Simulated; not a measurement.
# Bands, cutoff and cost in G0W0 for P (layers cut from the bulk crystal)

Wanted: a G0W0 gap for P (layers cut from the bulk crystal) that is converged in bands and cutoff, or an estimate of the limit.

Method: G0W0 on PBE, plane waves, PAW.

### 1. The structure

The cell holds 4 atoms: 4 P. Cell: a = 4.439 Å, b = 3.297 Å, c = 27.400 Å, α = 90.0°, β = 90.0°, γ = 90.0°. It derives from P. Vacuum lies along c.

The structure was relaxed with PBE-D3(BJ). The runs that relaxed it are not among those shown. The default PAW set here is soft_2. Its files were made with PBE. The Coulomb interaction is cut off across the vacuum.

### 2. 107 empty bands, screening to 24 eV

Now the one-shot GW correction: screening in the RPA, then the self-energy of the levels asked for.

Contents of input.yaml:

```yaml
crystal:
  lattice:
    - [4.4390622987, 0.0, 0.0]
    - [0.0, 3.2970572555, 0.0]
    - [0.0, 0.0, 27.4]
  atoms:
    - { symbol: P, position: [0.4175124655, 0.3983795, 0.4612794121] }
    - { symbol: P, position: [0.0824875345, 0.8983795, 0.4612794121] }
    - { symbol: P, position: [0.9175124655, 0.8983795, 0.5387205879] }
    - { symbol: P, position: [0.5824875345, 0.3983795, 0.5387205879] }
  periodic: [true, true, false]
kpoints:
  mp_grid: { grid: [6, 8, 1] }
hamiltonian:
  xc: pbe
scf:
  occupations: { method: fixed }
gw:
  n_empty_bands: 107
  ecut_chi: 24.0
  qp_bands: [v2, c2]
  qp_kpoints: band_edges
  screening: { model: contour_deformation }
```

Run with:

```
dft run input.yaml --threads 2 --pin off --max-ram 92160MiB --backend cuda --events-out ev --progress --plain --runs-dir out --devices 1 --max-vram 13GiB  # rebuilt from the run's record
```

Numbers of over 12 decimals in the logs are rounded to 6 here.

The log of the run:

```text
GPUs: using 1 of 1 available (devices: 1).
Engine: dft, x86_64-unknown-linux-gnu
Pseudopotentials: kind: paw
Pseudopotential: P, paw, valence charge 5, recommended cutoff 420 eV (normal), P.paw
Functional definition: PBE
  parameter kappa = 0.804
  parameter beta = 0.066725
  exchange = pbe_x(kappa = kappa, mu = beta*pi^2/3)
  correlation = pbe_c(beta = beta)
device memory: the entry about to start is reckoned to put 1.5 GiB on a device that reports 49.9 GiB free (of which the cap on the GPU budget leaves the run 13.0 GiB)
GPU FFT provider: cuFFT
GPU libraries: cuBLAS 13.8.2, cuFFT 12.4.0, cuSOLVER 12.3.4
Crystal: 4 atoms, lattice volume = 401.022 Å³
Basis set: ecut = 420 eV, 7891 PW (Γ)
Bands: 14, of which v1, the nominal top of the filled ones, is band 10 counted from 1 (9 counted from 0)
Symmetry: 8 space group operations
Space group: Pmna (ITA 53), of the structure as read, at distance tolerance 7.4e-5 Å
k-points: 20 of 48
Non-local potential: P, projectors of the file, l = 0: 2, l = 1: 2, l = 2: 2
PAW form: soft (Blöchl's): semilocal exchange-correlation on the pseudo side does not see the compensation charge
PAW one-centre angular grid: P, 110 points (default); XC on 64 Gauss nodes
Initial density: superposition of atomic densities (neutral atoms: chi_scale 0, normalization atom), corrected by the library's trained network
Initial wavefunctions: pseudopotential atomic-orbital guess
GPU buffer pool allocated for 138240 grid points (all kernels)
GPU transforms: local potential and band sums: pruned to the plane-wave sphere, on 30×24×192
Functional: x = pbe(κ = 0.804, μ = 0.219515), c = pbe(β = 0.066725)
SCF iter   1: F=—  HF=-3022.630626 eV  |F-HF|=—  |Δ(HF+E_count)|=         —  Δρ=1.19e-3  dr2=6.68e-3  ethr=1.77e-3  ⟨swp⟩=7.2  Hψ=2110  notcnv=0  defer=36
preconditioner: auto → Resta (q_TF=auto, 1.655 Å⁻¹)  ε∞=1.9  [insulator: Δε(μ)=0.734 eV  Ē_g=8.842 eV  n_scr=28 (ndim 8)  ℏωp=8.3 eV  f_vac=0.756  ε∞_Penn≈1.9  vacuum switching on, ρ_ref=5.7e-3 e/Å³]
SCF iter   2: F=—  HF=-3022.629918 eV  |F-HF|=—  |Δ(HF+E_count)|=   7.08e-4  Δρ=5.13e-4  dr2=6.91e-4  ethr=3.34e-5  ⟨swp⟩=3.7  Hψ=911  notcnv=0  defer=40
SCF iter   3: F=—  HF=-3022.630034 eV  |F-HF|=—  |Δ(HF+E_count)|=   1.16e-4  Δρ=1.73e-4  dr2=8.63e-5  ethr=3.46e-6  ⟨swp⟩=2.9  Hψ=653  notcnv=0  defer=40
SCF iter   4: F=—  HF=-3022.630093 eV  |F-HF|=—  |Δ(HF+E_count)|=   5.87e-5  Δρ=3.66e-5  dr2=4.95e-6  ethr=4.32e-7  ⟨swp⟩=2.5  Hψ=519  notcnv=0  defer=40
SCF iter   5: F=—  HF=-3022.630098 eV  |F-HF|=—  |Δ(HF+E_count)|=   5.07e-6  Δρ=8.52e-6  dr2=2.00e-7  ethr=2.47e-8  ⟨swp⟩=3.0  Hψ=606  notcnv=0  defer=40
SCF iter   6: F=-3022.630098 eV  HF=-3022.630098 eV  |F-HF|=1.60e-9  |Δ(HF+E_count)|=   2.80e-7  Δρ=7.17e-7  dr2=3.36e-9  ethr=5.00e-10  ⟨swp⟩=11.0  Hψ=1789  notcnv=0
SCF 1 converged in 6 iterations: F = -3022.630098 eV  dr2 = 3.36e-9
  greatest PAW one-centre occupation: 0.810 electrons in one spin orbital (limit 2), on the P atom at site 2 (counted from 0), in its partial waves of l = 0
device memory: the entry about to start is reckoned to put 1.5 GiB (of the 1.7 GiB reckoned in all, the device holds 0.2 GiB already) on a device that reports 49.7 GiB free (of which the cap on the GPU budget leaves the run 12.8 GiB)
NSCF: frozen V_eff on 20 k-points, pencils in batches of 32, up to order 56
the band table was solved once the SCF had ended and its energy, with any forces and stress, was formed, with the checks that follow a solve (2642 applications of the Hamiltonian). They found nothing against the state; the energy, forces and stress were not computed again (output.eigenvalues in the input reference)
device memory: the entry about to start is reckoned to put 3.1 GiB on a device that reports 57.1 GiB free (of which the cap on the GPU budget leaves the run 13.0 GiB)
NSCF: frozen V_eff on 20 k-points
G₀W₀ screening: q 1/20
[... further progress lines ...]
SCF converged after 6 iterations
Free energy (F): -3022.630098 eV
Harris-Foulkes:  -3022.630098 eV  (|F-HF|=1.60e-9)
Internal energy: -3022.630098 eV  (E = F + TS)
E sigma→0 (E₀):  -3022.630098 eV
Fermi energy:    -4.918360 eV
--- Per-component energies (eV) ---
  E_band       = -222.612736
  E_kinetic    = 280.099231
  E_local      = -13766.328655  (includes V_loc(G=0)·N_el)
  E_nonlocal   = 135.744054
  E_hartree    = 6699.770070
  E_xc         = -244.882070
  E_vxc        = -241.531007  (∫ρ·V_xc dr)
  E_paw        = -2277.348921  (= ΣΔE_a)
  E_vpaw       = -30.137740  (= ΣTr[D̂ρ^β])
  E_aug_tail   = 0.000013  (compensation charges beyond the density's cutoff)
  E_ewald      = 6150.316180
  E_smearing   = -0.000000  (= −TS)
  E_closure    = -0.000000  (closes the sum)
  Σ components = -3022.630098   (vs F -3022.630098, Δ=0.00e0)
--- Band table (eV; the first three rows and the last of 20) ---
  k-point 0: bands = [... 6 lower, -8.4002, -6.7892, -6.7007, -4.9184, -4.1815, -3.3745, -2.2238, -1.4822]
  k-point 1: bands = [... 6 lower, -9.2633, -7.5174, -6.7013, -4.9758, -4.0022, -2.4095, -1.9643, -1.0103]
  k-point 2: bands = [... 6 lower, -8.9728, -7.8885, -6.6109, -5.3909, -3.6754, -3.4787, -1.6629, -1.3122]
  k-point 19: bands = [... 6 lower, -9.7816, -9.7816, -6.2211, -6.2211, -2.5188, -2.5188, -0.6759, -0.6759]
--- G₀W₀: contour deformation, 6 samples at zero and on the imaginary axis and 1 off it, 48 q-points, 107 empty bands' worth ---
  eigenvalues of the whole cell's RPA ε∞ on this k-mesh (on a slab, of 1 + 4πα/V) = 1.1600, 3.2947, 6.3621; static W/v taken at q = 0 is 0.440653
  bands read: the sum over 117 bands ends inside a degenerate multiplet in 8 slots, whose members it reads at an even weight; the widest, k=4: bands 117 to 118 (counted from 1) at 1/2 each
  gw.qp_kpoints: band_edges: 13 of 20 stored k-points solved, in 2 passes; an edge of the gap read off the rows below is read off those points alone
    valence top: of the k-points left out ik 11 came nearest to being solved in a further pass, in band 10 (counted from 1, as in the quasiparticle table): it holds the edge there only if its correction is more favourable than any solved in that band by at least 0.646 eV; those differ by 0.182 eV
    conduction bottom: of the k-points left out ik 7 came nearest to being solved in a further pass, in band 11 (counted from 1, as in the quasiparticle table): it holds the edge there only if its correction is more favourable than any solved in that band by at least 0.858 eV; those differ by 0.699 eV
  `?` marks the rows in doubt; gw_qp.tsv's column doubts and the gw_qp event give each row's grounds
    ik  band        ε_KS         Σx   Σc(E_QP)       V_xc       Z   E_QP_lin       E_QP  E_QP is
     0     9     -6.7007   -16.9149     2.0794   -15.0190  0.7005    -6.5199    -6.5172  root
     0    10     -4.9184   -15.1080     1.4934   -13.7560  0.7029    -4.7785    -4.7769  root
     0    11     -4.1815    -7.7240    -2.7213   -11.2889  0.7122    -3.4299    -3.3379  root
     0    12     -3.3745    -7.9106    -3.5520   -12.3670  0.7114    -2.3987    -2.4701  root ?
     1     9     -6.7013   -14.8508     2.3100   -12.4413  0.6708    -6.8017    -6.8007  root
     1    10     -4.9758   -15.4889     1.5991   -14.0346  0.7017    -4.8327    -4.8311  root
     1    11     -4.0022    -7.6784    -3.0175   -11.3508  0.7112    -3.2313    -3.3473  root ?
     1    12     -2.4095    -8.6795    -3.4648   -13.4431  0.6903    -1.3302    -1.1106  root ?
     2     9     -6.6109   -15.2879     2.3055   -12.9286  0.6785    -6.6648    -6.6646  root
     2    10     -5.3909   -15.6299     1.7629   -13.9821  0.6967    -5.2769    -5.2758  root
     2    11     -3.6754    -8.1736    -3.4259   -12.3000  0.7098    -2.7803    -2.9749  root ?
     2    12     -3.4787    -7.6077    -3.2973   -11.5842  0.7068    -2.6524    -2.7995  root ?
     3     9     -6.9357   -15.3726     2.2736   -13.0710  0.6719    -6.9636    -6.9636  root
     3    10     -6.1939   -15.4675     2.0111   -13.4958  0.6836    -6.1546    -6.1544  root
     3    11     -3.8492    -7.9151    -3.1223   -11.6997  0.7123    -3.0601    -3.1869  root ?
     3    12     -3.1604    -7.2445    -3.6594   -11.5962  0.7082    -2.2917    -2.4681  root ?
     4     9     -6.9482   -15.2451     2.2456   -12.9729  0.6662    -6.9748    -6.9747  root
     4    10     -6.9482   -15.2451     2.2456   -12.9729  0.6662    -6.9748    -6.9747  root
     4    11     -3.6353    -7.9606    -3.5166   -12.1718  0.7093    -2.7603    -2.9408  root ?
     4    12     -3.6353    -7.9606    -3.5166   -12.1718  0.7093    -2.7603    -2.9408  root ?
     5     9     -6.0635   -15.3154     2.0056   -13.3103  0.6861    -6.0630    -6.0630  root
     5    10     -5.7933   -14.7338     1.6287   -13.1749  0.6879    -5.7240    -5.7236  root
     5    11     -3.4351    -7.8420    -2.9362   -11.4198  0.7056    -2.6873    -2.7936  root ?
     5    12     -3.2425    -7.7059    -3.3880   -12.2469  0.7105    -2.2539    -2.0894  root ?
     6     9     -6.1063   -15.4813     2.0743   -13.4197  0.6875    -6.0936    -6.0935  root
     6    10     -5.7491   -15.0001     1.6839   -13.3937  0.6887    -5.6721    -5.6716  root
     6    11     -3.3500    -7.7835    -3.0450   -11.4826  0.7043    -2.5776    -2.6959  root ?
     6    12     -2.4792    -8.4904    -3.3779   -13.1383  0.6945    -1.4409    -1.2093  root ?
     8     9     -6.9384   -15.2533     2.3621   -12.8300  0.6695    -6.9999    -6.9996  root
     8    10     -6.0997   -15.4178     1.9802   -13.4792  0.6851    -6.0582    -6.0580  root
     8    11     -3.4333    -8.1903    -3.4137   -12.2985  0.7085    -2.5593    -2.7388  root ?
     8    12     -2.9499    -8.1606    -3.3977   -12.3647  0.6976    -2.0536    -2.1436  root ?
     9     9     -6.4743   -15.5582     2.2305   -13.3181  0.6803    -6.4840    -6.4840  root
     9    10     -6.4743   -15.5582     2.2305   -13.3181  0.6803    -6.4840    -6.4840  root
     9    11     -3.6519    -7.6338    -3.4505   -11.7697  0.7114    -2.8045    -2.9665  root ?
     9    12     -3.6519    -7.6338    -3.4505   -11.7697  0.7114    -2.8045    -2.9665  root ?
    10     9     -6.9323   -15.3346     2.3727   -12.9362  0.6545    -6.9580    -6.9579  root
    10    10     -5.1938   -15.8192     1.7392   -14.2357  0.7040    -5.0401    -5.0382  root
    10    11     -3.0206    -9.3786    -3.2893   -14.0085  0.7097    -1.9153    -1.6800  root ?
    10    12     -3.0021    -7.9882    -3.5199   -12.3997  0.7064    -2.0324    -2.1105  root ?
    13     9     -6.8316   -15.1463     2.3732   -12.7000  0.6688    -6.9052    -6.9047  root
    13    10     -6.0307   -15.5428     2.1183   -13.4445  0.6873    -6.0109    -6.0108  root
    13    11     -3.0660    -7.9334    -3.5793   -12.2144  0.7047    -2.1660    -2.3644  root ?
    13    12     -2.2941    -7.4094    -3.6776   -11.9446  0.6927    -1.3555    -1.4366  root ?
    16     9     -5.8258   -15.9440     1.9463   -14.1217  0.6961    -5.7032    -5.7018  root
    16    10     -5.8258   -15.9440     1.9463   -14.1217  0.6961    -5.7032    -5.7018  root
    16    11     -2.2032    -8.7587    -3.5224   -13.6201  0.6931    -1.0919    -0.8642  root ?
    16    12     -2.2032    -8.7587    -3.5224   -13.6201  0.6931    -1.0919    -0.8642  root ?
    19     9     -6.2211   -15.4961     2.2280   -13.2469  0.6822    -6.2423    -6.2423  root
    19    10     -6.2211   -15.4961     2.2280   -13.2469  0.6822    -6.2423    -6.2423  root
    19    11     -2.5188    -7.4340    -3.5896   -11.8589  0.7001    -1.5934    -1.6835  root ?
    19    12     -2.5188    -7.4340    -3.5896   -11.8589  0.7001    -1.5934    -1.6835  root ?
```

Elapsed: 23 s, on 1 × NVIDIA H100 80GB HBM3 (shared by 6 runs) with 2 threads of AMD EPYC 7R13 (Zen 3), shared host; peak memory 1.5 GiB; 29 s of CPU time.

This step gave:

| Quantity | Value |
| --- | --- |
| bands summed | 117 |
| plane waves in the screening matrix | 117 |
| q-points in the mesh | 48 |
| G0W0 gap on the mesh | 1.430 eV |
| k of the valence top | 0, 0, 0 |
| k of the conduction bottom | 0, 0.125, 0 |
| starting gap on the mesh | 0.7369 eV |
| Z at the valence top | 0.7029 |
| Z at the conduction bottom | 0.7112 |
| least direct G0W0 gap on the computed points | 1.439 eV |

The gap on the mesh goes from 0.74 eV to 1.43 eV, a correction of +0.69 eV, though a band edge has moved to another state. The program marks an edge row as in doubt.

### 3. 302 empty bands, screening to 48 eV

Another rung: the empty bands reach about as high as the screening cutoff, so the two stay in balance.

input.yaml, as its differences from that of step 2:

```diff
@@ -18,4 +18,4 @@
 gw:
-  n_empty_bands: 107
-  ecut_chi: 24.0
+  n_empty_bands: 302
+  ecut_chi: 48.0
   qp_bands: [v2, c2]
```

The log of the run:

```text
GPUs: using 1 of 1 available (devices: 1).
[...]
GPU FFT provider: cuFFT
GPU libraries: cuBLAS 13.8.2, cuFFT 12.4.0, cuSOLVER 12.3.4
Crystal: 4 atoms, lattice volume = 401.022 Å³
Basis set: ecut = 420 eV, 7891 PW (Γ)
Bands: 14, of which v1, the nominal top of the filled ones, is band 10 counted from 1 (9 counted from 0)
Symmetry: 8 space group operations
[...]
k-points: 20 of 48
[...]
GPU buffer pool allocated for 138240 grid points (all kernels)
[...]
SCF iter   1: F=—  HF=-3022.630626 eV  |F-HF|=—  |Δ(HF+E_count)|=         —  Δρ=1.19e-3  dr2=6.68e-3  ethr=1.77e-3  ⟨swp⟩=7.2  Hψ=2110  notcnv=0  defer=36
[...]
SCF iter   6: F=-3022.630098 eV  HF=-3022.630098 eV  |F-HF|=1.60e-9  |Δ(HF+E_count)|=   2.80e-7  Δρ=7.17e-7  dr2=3.36e-9  ethr=5.00e-10  ⟨swp⟩=11.0  Hψ=1789  notcnv=0
SCF 1 converged in 6 iterations: F = -3022.630098 eV  dr2 = 3.36e-9
[...]
NSCF: frozen V_eff on 20 k-points, pencils in batches of 32, up to order 56
[...]
NSCF: frozen V_eff on 20 k-points
G₀W₀ screening: q 1/20
[... further progress lines ...]
SCF converged after 6 iterations
Free energy (F): -3022.630098 eV
[...]
Internal energy: -3022.630098 eV  (E = F + TS)
E sigma→0 (E₀):  -3022.630098 eV
Fermi energy:    -4.918360 eV
[...]
--- Band table (eV; the first three rows and the last of 20) ---
  k-point 0: bands = [... 6 lower, -8.4002, -6.7892, -6.7007, -4.9184, -4.1815, -3.3745, -2.2238, -1.4822]
  k-point 1: bands = [... 6 lower, -9.2633, -7.5174, -6.7013, -4.9758, -4.0022, -2.4095, -1.9643, -1.0103]
  k-point 2: bands = [... 6 lower, -8.9728, -7.8885, -6.6109, -5.3909, -3.6754, -3.4787, -1.6629, -1.3122]
  k-point 19: bands = [... 6 lower, -9.7816, -9.7816, -6.2211, -6.2211, -2.5188, -2.5188, -0.6759, -0.6759]
[...]
0     9     -6.7007   -16.9149     1.7890   -15.0190  0.6906    -6.8086    -6.8076  root
     0    10     -4.9184   -15.1080     1.1886   -13.7560  0.6921    -5.0841    -5.0817  root
     0    11     -4.1815    -7.7240    -3.0682   -11.2889  0.7050    -3.6468    -3.6848  root
     0    12     -3.3745    -7.9106    -3.8525   -12.3670  0.7036    -2.6957    -2.7705  root
     1     9     -6.7013   -14.8508     2.0767   -12.4413  0.6647    -7.0495    -7.0340  root
     1    10     -4.9758   -15.4889     1.2971   -14.0346  0.6903    -5.1352    -5.1330  root
     1    11     -4.0022    -7.6784    -3.1632   -11.3508  0.7039    -3.4530    -3.4929  root
     1    12     -2.4095    -8.6795    -4.1171   -13.4431  0.6809    -1.6603    -1.7630  root ?
     2     9     -6.6109   -15.2879     2.0562   -12.9286  0.6701    -6.9256    -6.9139  root
[...]
10    11     -3.0206    -9.3786    -3.9533   -14.0085  0.7010    -2.2147    -2.3440  root ?
[...]
16    11     -2.2032    -8.7587    -4.1944   -13.6201  0.6830    -1.4188    -1.5361  root ?
    16    12     -2.2032    -8.7587    -4.1944   -13.6201  0.6830    -1.4188    -1.5361  root ?
    19     9     -6.2211   -15.4961     1.9699   -13.2469  0.6727    -6.5093    -6.5004  root
    19    10     -6.2211   -15.4961     1.9699   -13.2469  0.6727    -6.5093    -6.5004  root
    19    11     -2.5188    -7.4340    -3.8453   -11.8589  0.6923    -1.8740    -1.9392  root
    19    12     -2.5188    -7.4340    -3.8453   -11.8589  0.6923    -1.8740    -1.9392  root
```

The job ended after 53 s (1 × NVIDIA H100 80GB HBM3 (shared by 6 runs) with 2 threads; peak memory 2.2 GiB; 78 s of CPU time).

This step gave:

- bands summed: 312
- plane waves in the screening matrix: 309
- q-points in the mesh: 48
- G0W0 gap on the mesh: 1.397 eV
- k of the valence top: 0, 0, 0
- k of the conduction bottom: 0, 0, 0
- starting gap on the mesh: 0.7369 eV
- Z at the valence top: 0.6921
- Z at the conduction bottom: 0.7050
- least direct G0W0 gap on the computed points: 1.397 eV

Against the run with 6×8×1 mesh, 107 empty bands, screening to 24 eV, the gap moves by −0.03 eV.

### 4. 651 empty bands, screening to 80 eV

input.yaml, as its differences from that of step 3:

```diff
@@ -17,5 +17,6 @@
   occupations: { method: fixed }
+  convergence: { dr2_threshold: 1.0e-10 }
 gw:
-  n_empty_bands: 302
-  ecut_chi: 48.0
+  n_empty_bands: 651
+  ecut_chi: 80.0
   qp_bands: [v2, c2]
```

The log of the run:

```text
GPUs: using 1 of 1 available (devices: 1).
[...]
GPU FFT provider: cuFFT
GPU libraries: cuBLAS 13.8.2, cuFFT 12.4.0, cuSOLVER 12.3.4
Crystal: 4 atoms, lattice volume = 401.022 Å³
Basis set: ecut = 420 eV, 7891 PW (Γ)
Bands: 14, of which v1, the nominal top of the filled ones, is band 10 counted from 1 (9 counted from 0)
Symmetry: 8 space group operations
[...]
k-points: 20 of 48
[...]
1    12     -2.4096    -8.6795    -4.2604   -13.4431  0.6772    -1.8642    -1.9063  root
[...]
19     9     -6.2211   -15.4961     1.7706   -13.2469  0.6681    -6.7348    -6.6998  root
    19    10     -6.2211   -15.4961     1.7706   -13.2469  0.6681    -6.7348    -6.6998  root
    19    11     -2.5188    -7.4340    -3.9816   -11.8589  0.6893    -2.0468    -2.0755  root
    19    12     -2.5188    -7.4340    -3.9816   -11.8589  0.6893    -2.0468    -2.0755  root
[key lines of the parts left out:]
SCF converged after 7 iterations
Free energy (F): -3022.630098 eV
Fermi energy:    -4.918369 eV
```

Wall time 47 s (1 × NVIDIA H100 80GB HBM3 (shared by 6 runs) with 2 threads); peak memory 4.1 GiB.

This step gave:

```
bands summed                                 : 661
plane waves in the screening matrix          : 653
G0W0 gap on the mesh                         : 1.511 eV
k of the valence top                         : 0, 0, 0
k of the conduction bottom                   : 0, 0, 0
starting gap on the mesh                     : 0.7369 eV
least direct G0W0 gap on the computed points : 1.511 eV
```

Against the run with 6×8×1 mesh, 302 empty bands, screening to 48 eV, the gap moves by +0.11 eV.

(Continued in part 2 of 2.)

[Paths, hosts, dates, memory and timing lines, banners, echoed tables and standing remarks are left out of the program output.]

[Logs are printed without paths, hosts, clocks, repeated set-up lines and the standing remarks that a program may print on its own settings, such as how far it seeks lower states.]

[Runs of the session that timed out or met a known fault of the program may be left out.]

[Cells called generated may have been cut or substituted from an entry of the Crystallography Open Database or the Materials Project.]

[Hosts, paths, dates, database ids (printed as entryN), source tags and the programs' standing remarks are cut or masked in the printed files.]
